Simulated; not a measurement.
# The vacancy V_F in LiF (Fm-3m) at charge +1

Aim: the structure, spin and electronic states of V_F in LiF (Fm-3m) with charge +1. The model is a cell of 54 host atoms with 1 F taken out.

Program: an electronic-structure code. Level of theory: plane-wave PAW DFT, PBEsol and r2SCAN; relaxation and single points of a defect supercell at fixed charge in a uniform background. Results are calculated unless marked as measured.

## (1) The starting structure

The cell holds 53 atoms: 27 Li and 26 F. Its edges and angles: a = 8.499 Å, b = 8.499 Å, c = 8.499 Å, α = 60.0°, β = 60.0°, γ = 60.0°. It derives from LiF (space group Fm-3m). Nearest the centre at fractional (0.500, 0.500, 0.500): Li28 at 2.00 Å, Li32 at 2.00 Å, Li44 at 2.00 Å, Li34 at 2.00 Å, Li50 at 2.00 Å, Li46 at 2.00 Å, F12 at 2.83 Å, F16 at 2.83 Å. The cell carries charge +1.

Structure file:

```xyz
53
Lattice="0.0000 6.0099 6.0099 6.0099 0.0000 6.0099 6.0099 6.0099 0.0000" Properties=species:S:1:pos:R:3 pbc="T T T"
Li    0.0000    0.0000    0.0000
F     2.0033    2.0033    2.0033
Li    2.0033    2.0033    0.0000
F     4.0066    4.0066    2.0033
Li    4.0066    4.0066    0.0000
F     6.0099    6.0099    2.0033
Li    2.0033    0.0000    2.0033
F     4.0066    2.0033    4.0066
Li    4.0066    2.0033    2.0033
F     6.0099    4.0066    4.0066
Li    6.0099    4.0066    2.0033
F     8.0132    6.0099    4.0066
Li    4.0066    0.0000    4.0066
F     6.0099    2.0033    6.0099
Li    6.0099    2.0033    4.0066
F     8.0132    4.0066    6.0099
Li    8.0132    4.0066    4.0066
F    10.0165    6.0099    6.0099
Li    0.0000    2.0033    2.0033
F     2.0033    4.0066    4.0066
Li    2.0033    4.0066    2.0033
F     4.0066    6.0099    4.0066
Li    4.0066    6.0099    2.0033
F     6.0099    8.0132    4.0066
Li    2.0033    2.0033    4.0066
F     4.0066    4.0066    6.0099
Li    4.0066    4.0066    4.0066
Li    6.0099    6.0099    4.0066
F     8.0132    8.0132    6.0099
Li    4.0066    2.0033    6.0099
F     6.0099    4.0066    8.0132
Li    6.0099    4.0066    6.0099
F     8.0132    6.0099    8.0132
Li    8.0132    6.0099    6.0099
F    10.0165    8.0132    8.0132
Li    0.0000    4.0066    4.0066
F     2.0033    6.0099    6.0099
Li    2.0033    6.0099    4.0066
F     4.0066    8.0132    6.0099
Li    4.0066    8.0132    4.0066
F     6.0099   10.0165    6.0099
Li    2.0033    4.0066    6.0099
F     4.0066    6.0099    8.0132
Li    4.0066    6.0099    6.0099
F     6.0099    8.0132    8.0132
Li    6.0099    8.0132    6.0099
F     8.0132   10.0165    8.0132
Li    4.0066    4.0066    8.0132
F     6.0099    6.0099   10.0165
Li    6.0099    6.0099    8.0132
F     8.0132    8.0132   10.0165
Li    8.0132    8.0132    8.0132
F    10.0165   10.0165   10.0165
```

Known beforehand: the electronic dielectric constant, 2.09, and the static one, 9.46, from a response run on this crystal (DFPT, PBEsol) at that run's own cell.

The cell's shortest repeat is 8.5 Å.

## (2) Geometry, PBEsol

Each atom starts 0.05 Å or so off its site in a random direction: a symmetric start keeps its symmetry, and would miss off-centre moves and Jahn–Teller distortions. Forces are taken at one point at (¼, ¼, ¼). The cell holds 1 electron fewer than the neutral one, with a uniform background that keeps it neutral on the whole.

File qp1.relax/input.yaml:

```yaml
crystal:
  lattice:
    - [0.0, 2.00329385, 2.00329385]
    - [2.00329385, 0.0, 2.00329385]
    - [2.00329385, 2.00329385, 0.0]
  atoms:
    - { symbol: Li, position: [0.0, 0.0, 0.0] }
    - { symbol: F, position: [0.5, 0.5, 0.5] }
  supercell: [3, 3, 3]
  defects: [{ vacancy: 27 }]
total_charge: 1
basis:
  ecutwfc: 420
  xc_grid: 2
hamiltonian:
  xc: pbesol
  pseudopotentials: { kind: paw, paw: { folder: soft_1 }, xc_functional: pbe }
kpoints:
  mp_grid: { grid: [1, 1, 1], shift: [0.25, 0.25, 0.25] }
scf:
  occupations: { method: fixed }
  max_iter: 80
output:
  forces: true
  charged_corrections: { epsilon: 2.09, static_epsilon: 9.46 }
relax:
  f_tol: 0.02
  max_steps: 80
  random_displacement: { amplitude: 0.05, seed: 1404 }
checkpoint:
  write: "../qp1.relax.run"
  compress: false
  write_wavefunctions: true
  write_every: 100000
```

On the command line:

```sh
$ dft run input.yaml --threads 4 --pin off --max-ram 7536MiB --backend cpu --events-out ev --progress --plain --runs-dir out
```

Numbers of over 12 decimals in the logs are rounded to 6 here.

What it wrote:

```text
[... repeated set-up lines and file paths are left out, and long positions are rounded to six places ...]
Engine: dft, aarch64-unknown-linux-gnu
Pseudopotentials: kind: paw
Pseudopotential: Li, paw, valence charge 3, recommended cutoff 420 eV (normal), soft_1/Li.paw
Pseudopotential: F, paw, valence charge 7, recommended cutoff 420 eV (normal), soft_1/F.paw
Functional definition: PBEsol
  exchange = pbesol_x
  correlation = pbesol_c
Crystal: 53 atoms, lattice volume = 434.138 Å³
Basis set: ecut = 420 eV, 8441 PW (Γ), exchange–correlation on 120×120×120 points (8 copies of the dense FFT grid, shifted against one another)
Bands: 184, of which v1, the nominal top of the filled ones, is band 131 counted from 1 (130 counted from 0)
Symmetry: 1 space group operations
k-points: 1
Non-local potential: Li, projectors of the file, l = 0: 3, l = 1: 2, l = 2: 1
Non-local potential: F, projectors of the file, l = 0: 2, l = 1: 2, l = 2: 1
PAW form: soft (Blöchl's): semilocal exchange-correlation on the pseudo side does not see the compensation charge
PAW frozen core: F, regenerated for the run's functional, and the local potential with it (the file was generated under x = pbe(κ = 0.804, μ = 0.219515), c = pbe(β = 0.066725))
PAW one-centre angular grid: Li, 110 points (default); XC on 64 Gauss nodes
PAW one-centre angular grid: F, 110 points (default); XC on 64 Gauss nodes
Initial density: superposition of atomic densities (chi_scale 0.1, normalization cell, long waves kept (reshape's long-wave potential 0.32 eV rms))
Initial wavefunctions: pseudopotential atomic-orbital guess
Functional: x = pbesol(κ = 0.804, μ = 0.123457), c = pbesol(β = 0.046)
SCF iter   1: F=—  HF=-26375.215589 eV  |F-HF|=—  |Δ(HF+E_count)|=         —  Δρ=6.18e-2  dr2=9.17e0  ethr=3.10e-3  ⟨swp⟩=4.0  Hψ=555  notcnv=0  defer=50
preconditioner: auto → Resta (q_TF=auto, 2.508 Å⁻¹)  ε∞=2.7  [insulator: Δε(μ)=4.722 eV  Ē_g=19.431 eV  n_scr=112 (ndim 8)  ℏωp=25.7 eV  f_vac=0.000  ε∞_Penn≈2.7]
SCF iter   2: F=—  HF=-26377.062866 eV  |F-HF|=—  |Δ(HF+E_count)|=    1.85e0  Δρ=3.45e-2  dr2=3.03e0  ethr=3.10e-3  ⟨swp⟩=2.0  Hψ=197  notcnv=0  defer=48
SCF iter   3: F=—  HF=-26378.024908 eV  |F-HF|=—  |Δ(HF+E_count)|=   9.62e-1  Δρ=1.71e-2  dr2=6.69e-1  ethr=1.16e-3  ⟨swp⟩=2.0  Hψ=219  notcnv=0  defer=51
SCF iter   4: F=—  HF=-26377.883342 eV  |F-HF|=—  |Δ(HF+E_count)|=   1.42e-1  Δρ=2.15e-3  dr2=1.60e-2  ethr=2.55e-4  ⟨swp⟩=2.0  Hψ=238  notcnv=0  defer=51
SCF iter   5: F=—  HF=-26377.901987 eV  |F-HF|=—  |Δ(HF+E_count)|=   1.86e-2  Δρ=8.14e-4  dr2=1.91e-3  ethr=6.12e-6  ⟨swp⟩=3.0  Hψ=270  notcnv=0  defer=51
SCF iter   6: F=—  HF=-26377.902601 eV  |F-HF|=—  |Δ(HF+E_count)|=   6.14e-4  Δρ=3.38e-4  dr2=4.07e-4  ethr=7.28e-7  ⟨swp⟩=2.0  Hψ=284  notcnv=0  defer=51
SCF iter   7: F=—  HF=-26377.902832 eV  |F-HF|=—  |Δ(HF+E_count)|=   2.31e-4  Δρ=8.18e-5  dr2=5.05e-5  ethr=1.55e-7  ⟨swp⟩=2.0  Hψ=231  notcnv=0  defer=51
SCF iter   8: F=-26377.902917 eV  HF=-26377.902914 eV  |F-HF|=2.34e-6  |Δ(HF+E_count)|=   8.24e-5  Δρ=3.04e-5  dr2=3.94e-6  ethr=3.82e-9  ⟨swp⟩=4.0  Hψ=453  notcnv=0
SCF 1 converged in 8 iterations: F = -26377.902917 eV  dr2 = 3.94e-6
  greatest PAW one-centre occupation: 1.000 electrons in one spin orbital (limit 2), on the Li atom at site 47 (counted from 0), in its partial waves of l = 0
relax step   1: F+E_penalty+E_count = -26377.90291665 eV  Δ(F+E_penalty+E_count) = +0.000e0 eV  max|allowed force component| = 1.669e0 eV/Å  Δτ_max = 0.0000 Å  (8 SCF iters, dr2 threshold 1.00e-5 eV, accepted)
[... the SCF cycles and remarks between the steps are left out from here to the last step ...]
relax step   2: F+E_penalty+E_count = -26379.09108870 eV  Δ(F+E_penalty+E_count) = -1.188e0 eV  max|allowed force component| = 6.217e-1 eV/Å  Δτ_max = 0.1678 Å  (6 SCF iters, dr2 threshold 1.00e-4 eV, accepted)
relax step   3: F+E_penalty+E_count = -26379.37852377 eV  Δ(F+E_penalty+E_count) = -2.874e-1 eV  max|allowed force component| = 3.338e-2 eV/Å  Δτ_max = 0.0743 Å  (6 SCF iters, dr2 threshold 2.42e-5 eV, accepted)
SCF iter   1: F=—  HF=-26379.379780 eV  |F-HF|=—  |Δ(HF+E_count)|=         —  Δρ=1.19e-3  dr2=2.61e-3  ethr=1.01e-5  ⟨swp⟩=5.0  Hψ=333  notcnv=0  defer=51
SCF iter   2: F=—  HF=-26379.380554 eV  |F-HF|=—  |Δ(HF+E_count)|=   7.75e-4  Δρ=6.25e-4  dr2=8.04e-4  ethr=9.95e-7  ⟨swp⟩=1.0  Hψ=192  notcnv=0  defer=51
SCF iter   3: F=—  HF=-26379.380871 eV  |F-HF|=—  |Δ(HF+E_count)|=   3.17e-4  Δρ=1.02e-4  dr2=2.74e-5  ethr=3.07e-7  ⟨swp⟩=2.0  Hψ=263  notcnv=0  defer=44
SCF iter   4: F=—  HF=-26379.381053 eV  |F-HF|=—  |Δ(HF+E_count)|=   1.82e-4  Δρ=3.52e-5  dr2=2.85e-6  ethr=1.05e-8  ⟨swp⟩=3.0  Hψ=242  notcnv=0  defer=44
SCF iter   5: F=—  HF=-26379.381055 eV  |F-HF|=—  |Δ(HF+E_count)|=   1.26e-6  Δρ=8.03e-6  dr2=1.89e-7  ethr=1.09e-9  ⟨swp⟩=2.0  Hψ=218  notcnv=0  defer=44
SCF iter   6: F=-26379.381055 eV  HF=-26379.381055 eV  |F-HF|=1.62e-8  |Δ(HF+E_count)|=   1.58e-7  Δρ=3.23e-6  dr2=2.64e-8  ethr=3.82e-11  ⟨swp⟩=3.0  Hψ=450  notcnv=0
SCF 4 converged in 6 iterations: F = -26379.381055 eV  dr2 = 2.64e-8
relax step   4: F+E_penalty+E_count = -26379.38105474 eV  Δ(F+E_penalty+E_count) = -2.531e-3 eV  max|allowed force component| = 2.591e-3 eV/Å  Δτ_max = 0.0124 Å  (6 SCF iters, accepted)
NSCF: frozen V_eff on 1 k-points
the search or the solves at the SCF's close may have found levels that the self-consistency loop had missed (the run counts none). By its estimate they hold under 1e-12 electrons; where the run keeps them, the occupations were computed again with them
the band table was solved once a step of the walk had ended and its energy, with any forces and stress, was formed, with the checks that follow a solve (908 applications of the Hamiltonian). They found nothing against the state; [...]
SCF converged after 6 iterations
Free energy (F): -26379.381055 eV
Harris-Foulkes:  -26379.381055 eV  (|F-HF|=1.62e-8)
Internal energy: -26379.381055 eV  (E = F + TS)
E sigma→0 (E₀):  -26379.381055 eV
Fermi energy:    0.831022 eV
--- Per-component energies (eV) ---
  E_band       = -3135.483182
  E_kinetic    = 5615.948081
  E_local      = -17574.179536  (includes V_loc(G=0)·N_el)
  E_nonlocal   = 1750.988755
  E_hartree    = 6148.475440
  E_xc         = -2233.980593
  E_vxc        = -2885.881836  (∫ρ·V_xc dr)
  E_paw        = -5765.345000  (= ΣΔE_a)
  E_vpaw       = -2339.328072  (= ΣTr[D̂ρ^β])
  E_aug_tail   = 0.025859  (compensation charges beyond the density's cutoff)
  E_ewald      = -14322.417570
  E_core_change = 1.103509  (= ΣΔE_core)
  E_smearing   = -0.000000  (= −TS)
  E_closure    = 0.000000  (closes the sum)
  E_deformation_potential = 15.574763  (in the stress; not in F)
  Σ components = -26379.381055   (vs F -26379.381055, Δ=0.00e0)
--- Forces (eV/Å), atoms counted from 1 ---
  atom   1  Li     0.00036245    -0.00018145    -0.00048676
  atom   2  F      0.00012937     0.00013925     0.00064541
  [... 7 atoms left out ...]
  atom  10  F     -0.00014719     0.00123495     0.00181440
  [... 1 atom left out ...]
  atom  12  F      0.00003428    -0.00011010     0.00000830
  [... 11 atoms left out ...]
  atom  24  F      0.00006145     0.00118803    -0.00123187
  [... 3 atoms left out ...]
  atom  28  Li    -0.00047555    -0.00150630    -0.00008005
  [... 2 atoms left out ...]
  atom  31  F     -0.00004857    -0.00093739     0.00061482
  atom  32  Li    -0.00204662    -0.00017362    -0.00070464
  [... 1 atom left out ...]
  atom  34  Li    -0.00021357     0.00210845     0.00124453
  [... 9 atoms left out ...]
  atom  44  Li    -0.00055580    -0.00223622    -0.00061158
  [... 1 atom left out ...]
  atom  46  Li     0.00259127     0.00060424     0.00181546
  [... 3 atoms left out ...]
  atom  50  Li     0.00160186     0.00138605    -0.00052056
  [... 3 atoms left out ...]
  max |Σ_I F_I| component: 5.74e-6 eV/Å
--- Charged-cell corrections in eV (Makov–Payne, q = +1.000 e, ε = 9.460) ---
  F (periodic)     = -26379.381055  (uncorrected; the corrections below are reported, never added to it)
  E_corr1          = +0.290309  (monopole, q²α_M/2εL)
  F Makov-Payne    = -26379.090745  (F + E_corr1; no measured alignment; for a localised charge, not one spread in a band: unchecked)
  no potential alignment in this run, which stands beside a crystal: run the host's input off dft write-host-input, and read the two finished runs by dft place-levels (neither reads a slab, a wire or a sheet, whose cell leaves a vacuum)
--- Band table (eV) ---
  k-point 0: bands = ["-39.4175", "-39.4076", "-39.4062", "-39.4060", [... 176 left out ...] "18.3214", "18.4623", "18.4623", "18.8238"]
--- Relaxed structure (4 steps of the walk, 4 accepted, 0 SCFs on fresh bases) ---
  F+E_penalty+E_count = -26379.38105474 eV   max|allowed force component| = 2.591e-3 eV/Å
  atoms:
    - { symbol: Li, position: [0.000297, -0.000591, 0.000922] }
    - { symbol: F, position: [0.166599, 0.165726, 0.167288] }
    [... 7 atoms left out ...]
    - { symbol: F, position: [0.173841, 0.499388, 0.500974] }
    [... 1 atom left out ...]
    - { symbol: F, position: [0.173744, 0.499393, 0.827449] }
    [... 11 atoms left out ...]
    - { symbol: F, position: [0.500263, 0.172941, 0.827373] }
    [... 3 atoms left out ...]
    - { symbol: Li, position: [0.317013, 0.316086, 0.684188] }
    [... 2 atoms left out ...]
    - { symbol: F, position: [0.500263, 0.825871, 0.174462] }
    - { symbol: Li, position: [0.316954, 0.682654, 0.317723] }
    [... 1 atom left out ...]
    - { symbol: Li, position: [0.316984, 0.682695, 0.684188] }
    [... 9 atoms left out ...]
    - { symbol: Li, position: [0.683500, 0.316104, 0.317731] }
    [... 1 atom left out ...]
    - { symbol: Li, position: [0.683535, 0.316122, 0.684173] }
    [... 3 atoms left out ...]
    - { symbol: Li, position: [0.683557, 0.682682, 0.317640] }
    [... 3 atoms left out ...]
```

It took 15 s on 4 threads of Arm Neoverse V1, shared host; peak memory 0.77 GiB; 55 s of CPU time.

The steps of the relaxation:

```csv
step,energy less that of the first step (eV),largest force component (eV/Å)
1,0.0000,1.6693
2,-1.1882,0.6217
3,-1.4756,0.0334
4,-1.4781,0.0026
```

The atoms that moved most (Å, from the sites as typed, ahead of the random displacement, the mean shift of all atoms taken out):

```csv
atom,dx,dy,dz,length
Li50,0.000,0.000,0.200,0.200
Li28,0.000,0.000,-0.200,0.200
Li34,0.200,0.000,0.000,0.200
Li32,0.000,-0.199,0.000,0.199
Li46,0.000,0.199,0.000,0.199
Li44,-0.199,0.000,0.000,0.199
F29,-0.042,-0.042,0.000,0.059
F33,-0.042,0.000,-0.042,0.059
```

The largest force component ends at 0.0026 eV/Å, within the tolerance of 0.02 eV/Å. The energy fell by 1.48 eV, counted from the randomly displaced start.

Neighbours of the ideal centre at the end:

```csv
atom,distance (Å)
Li32,2.196
Li44,2.201
Li50,2.201
Li34,2.205
Li28,2.205
Li46,2.210
F26,2.768
F31,2.768
F10,2.771
F16,2.771
F43,2.772
F33,2.774
F22,2.774
F45,2.778
F12,2.778
F39,2.779
```

(Part 1 of 2 ends here.)

[Logs are printed without paths, hosts, clocks, repeated set-up lines and the standing remarks that a program may print on its own settings, such as how far it seeks lower states.]

[Hosts, paths, dates, database ids (printed as entryN), source tags and the programs' standing remarks are cut or masked in the printed files.]

[A defect's name tells the site on which it was built; relaxed atoms can leave that site.]

[For some hosts the program warned that the k-mesh of the response run may be too coarse for force constants and the static dielectric constant; such warnings are not shown here.]
